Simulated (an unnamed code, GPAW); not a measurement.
# Cost against accuracy in the optics of ZnH2O2 (model structure), part 2 of 2

Aim: to see which settings the spectrum of ZnH2O2 (model structure) depends on, and what each costs. The cell was made here by substitution or stacking, whether or not such a phase is known. The cell is first relaxed with the unnamed code.

GPAW 26.7.0; DFT, LDA, plane-wave PAW (GPAW data sets), scalar-relativistic, RPA, optical limit.

So far. Step 6 (Scissors of 1.5 eV): The static polarisability goes from 0.945 to 0.782 Å. Step 7 (Broadening, 0.5 eV): The static polarisability goes from 0.945 to 0.938 Å.

### Step 9. Fewer bands (continued)

The runs together. Absorbance of the free sheet against photon energy; read off at these points:

```csv
photon energy (eV),base run (%),fewer bands (%)
0.00,0,0
0.50,4.9e-4,4.8e-4
1.00,0.00226,0.00221
1.50,0.00678,0.00666
2.00,0.0336,0.0332
2.50,0.286,0.283
3.00,1.01,0.996
3.43,2.78,2.74
3.50,2.61,2.57
4.00,1.15,1.13
4.38,2.31,2.28
4.50,1.34,1.32
5.00,1.65,1.63
5.50,0.898,0.887
6.00,1.17,-
6.50,3.24,-
7.00,3.34,-
7.50,2.83,-
8.00,4.36,-
8.50,5.27,-
9.00,4.10,-
9.22,7.32,-
9.50,3.66,-
9.82,7.74,-
10.00,6.57,-
10.50,6.38,-
10.81,6.61,-
11.00,5.22,-
11.25,6.78,-
11.50,5.56,-
11.87,6.92,-
12.00,6.25,-
12.50,6.28,-
13.00,5.08,-
13.50,5.88,-
14.00,6.97,-
14.50,7.51,-
```

The static polarisability goes from 0.945 to 0.803 Å.

### Step 10. Coarser mesh, 10×10×1

The spectrum is a sum over the zone, so the mesh is the first thing to converge.

This step: DFT, LDA, plane-wave PAW (GPAW data sets), scalar-relativistic, bands at fixed density (GPAW 26.7.0).

nscf.py reads:

```python
from ase.dft.bandgap import bandgap
from gpaw import GPAW, FermiDirac

calc = GPAW('gs.gpw').fixed_density(kpts={'size': (10, 10, 1), 'gamma': True}, nbands=59, convergence={'bands': 53},
                                    occupations=FermiDirac(0.001), txt='nscf.txt')
print('gap (eV)', bandgap(calc, output=None)[0])
print('direct gap (eV)', bandgap(calc, direct=True, output=None)[0])
print('top band over the Fermi level (eV)', min(calc.get_eigenvalues(kpt=k)[52] for k in range(len(calc.get_ibz_k_points()))) - calc.get_fermi_level())
calc.write('full.gpw', mode='all')
```

Command:

```sh
$ OMP_NUM_THREADS=1 python nscf.py
```

### Step 11. Dielectric function on the coarser mesh, 10×10×1

This step: DFT, LDA, plane-wave PAW (GPAW data sets), scalar-relativistic, RPA, optical limit (GPAW 26.7.0).

df.py reads:

```python
from gpaw.response.df import DielectricFunction

df = DielectricFunction('full.gpw', frequencies={'type': 'nonlinear', 'domega0': 0.03, 'omega2': 8},
                        ecut=50,
                        eta=0.05,
                        nbands=53,
                        truncation='2D',
                        txt='df.txt')
for direction in ['x']:
    df.get_polarizability(xc='RPA', direction=direction, filename=f'df_{direction}.csv')
```

Command:

```sh
$ OMP_NUM_THREADS=1 python df.py
```

Read-outs, printed or worked out from the files:

- static polarisability along x: 0.9448 Å

The sum runs over mesh points 0.23 Å⁻¹ apart with no interpolation, so peaks are partly noise of the mesh and static values carry its error.

The absorbance of the free sheet has structure finer than the step of the table below, so its rows give means over 0.25 eV, whole bins alone (the curve runs from 0 to 15.0 eV). Peaks (eV: height): base run 8.087: 4.66, 8.578: 6.17, 9.218: 7.34, 9.820: 7.74, 10.808: 6.63, 11.252: 6.79, 11.866: 6.94; dielectric function on the coarser mesh, 10×10×1 6.387: 5.26, 8.704: 7.61, 9.752: 13.2, 10.808: 8.37, 11.479: 8.27, 12.261: 7.06, 13.862: 7.99.

The runs together. The absorbance of the free sheet by photon energy; means over each step:

| photon energy (eV) | base run (%) | dielectric function on the coarser mesh, 10×10×1 (%) |
| --- | --- | --- |
| 0.50 | 5.1e-4 | 5.1e-4 |
| 0.75 | 0.00119 | 0.00119 |
| 1.00 | 0.00229 | 0.00229 |
| 1.25 | 0.00401 | 0.00401 |
| 1.50 | 0.00688 | 0.00683 |
| 1.75 | 0.0126 | 0.0121 |
| 2.00 | 0.0469 | 0.0264 |
| 2.25 | 0.127 | 0.212 |
| 2.50 | 0.284 | 0.303 |
| 2.75 | 0.573 | 0.404 |
| 3.00 | 0.980 | 0.729 |
| 3.25 | 1.11 | 1.85 |
| 3.50 | 2.41 | 1.70 |
| 3.75 | 1.61 | 1.73 |
| 4.00 | 1.29 | 1.60 |
| 4.25 | 1.68 | 1.58 |
| 4.50 | 1.38 | 1.23 |
| 4.75 | 1.04 | 1.28 |
| 5.00 | 1.76 | 1.08 |
| 5.25 | 1.15 | 2.04 |
| 5.50 | 1.15 | 1.23 |
| 5.75 | 1.73 | 1.02 |
| 6.00 | 1.27 | 1.39 |
| 6.25 | 2.89 | 3.06 |
| 6.50 | 3.23 | 3.22 |
| 6.75 | 2.37 | 2.96 |
| 7.00 | 2.86 | 1.82 |
| 7.25 | 2.15 | 2.63 |
| 7.50 | 2.68 | 2.92 |
| 7.75 | 3.95 | 3.59 |
| 8.00 | 4.37 | 4.02 |
| 8.25 | 3.77 | 4.40 |
| 8.50 | 5.12 | 3.98 |
| 8.75 | 4.12 | 6.37 |
| 9.00 | 4.53 | 4.18 |
| 9.25 | 6.58 | 4.36 |
| 9.50 | 4.14 | 4.06 |
| 9.75 | 6.49 | 9.29 |
| 10.00 | 6.71 | 4.93 |
| 10.25 | 4.93 | 4.92 |
| 10.50 | 5.90 | 5.64 |
| 10.75 | 6.09 | 7.35 |
| 11.00 | 5.64 | 5.46 |
| 11.25 | 6.55 | 4.34 |
| 11.50 | 5.79 | 7.65 |
| 11.75 | 6.54 | 6.61 |
| 12.00 | 6.38 | 5.25 |
| 12.25 | 6.09 | 6.27 |
| 12.50 | 6.10 | 6.60 |
| 12.75 | 5.40 | 5.75 |
| 13.00 | 5.13 | 5.50 |
| 13.25 | 5.30 | 4.56 |
| 13.50 | 5.77 | 4.82 |
| 13.75 | 6.43 | 7.02 |
| 14.00 | 7.01 | 7.28 |
| 14.25 | 7.01 | 6.50 |
| 14.50 | 7.42 | 8.21 |
| 14.75 | 8.23 | 8.55 |

The static polarisability stays at 0.945 Å.

### Step 12. Result

Missteps, static runs and runs along another axis are left out of this table.

The series side by side:

| no. | run | static polarisability along x (Å) |
| --- | --- | --- |
| 1 | dielectric function, RPA | 0.9449 |
| 2 | scissors of 1.5 eV | 0.7817 |
| 3 | broadening, 0.5 eV | 0.9377 |
| 4 | fewer bands | 0.8027 |
| 5 | dielectric function on the coarser mesh, 10×10×1 | 0.9448 |

### Step 13. What came out

```json
{"static polarisability along x": "0.945 Å"}
```

The static polarisability, missteps apart, moves most in “scissors of 1.5 eV” (-17 %) and “fewer bands” (-15 %). It changes by under 1 % in “broadening, 0.5 eV” and “dielectric function on the coarser mesh, 10×10×1”. On the mesh the gap is 1.99 eV and the least direct gap 1.99 eV. Across the runs of step 12 the static polarisability along x runs from 0.782 Å (scissors of 1.5 eV) to 0.945 Å (dielectric function, RPA). Excitons and phonon-assisted transitions are missing; LDA gaps are as a rule too small, which pulls the onset down and the polarisability up. GPAW gives the polarisability directly, with the Coulomb interaction cut off across the sheet. The mesh misses the corner K of the hexagonal zone, so gaps read from it can be too wide where band edges lie there. In this version of GPAW the matrix elements of the optical limit are incomplete, which can lower ε − 1 by up to a tenth where first-row anions or d states rule, and shift it by more in d metals. In the base run the sum runs over mesh points 0.14 Å⁻¹ apart with no interpolation, so peaks are partly noise of the mesh and static values carry its error.

[Machine, clock and banner lines and Python warnings are left out of the logs.]

[Logs are printed without paths, hosts, clocks, repeated set-up lines and the standing remarks that a program may print on its own settings, such as how far it seeks lower states.]

[Hosts, paths, dates, database ids (printed as entryN), source tags and the programs' standing remarks are cut or masked in the printed files.]
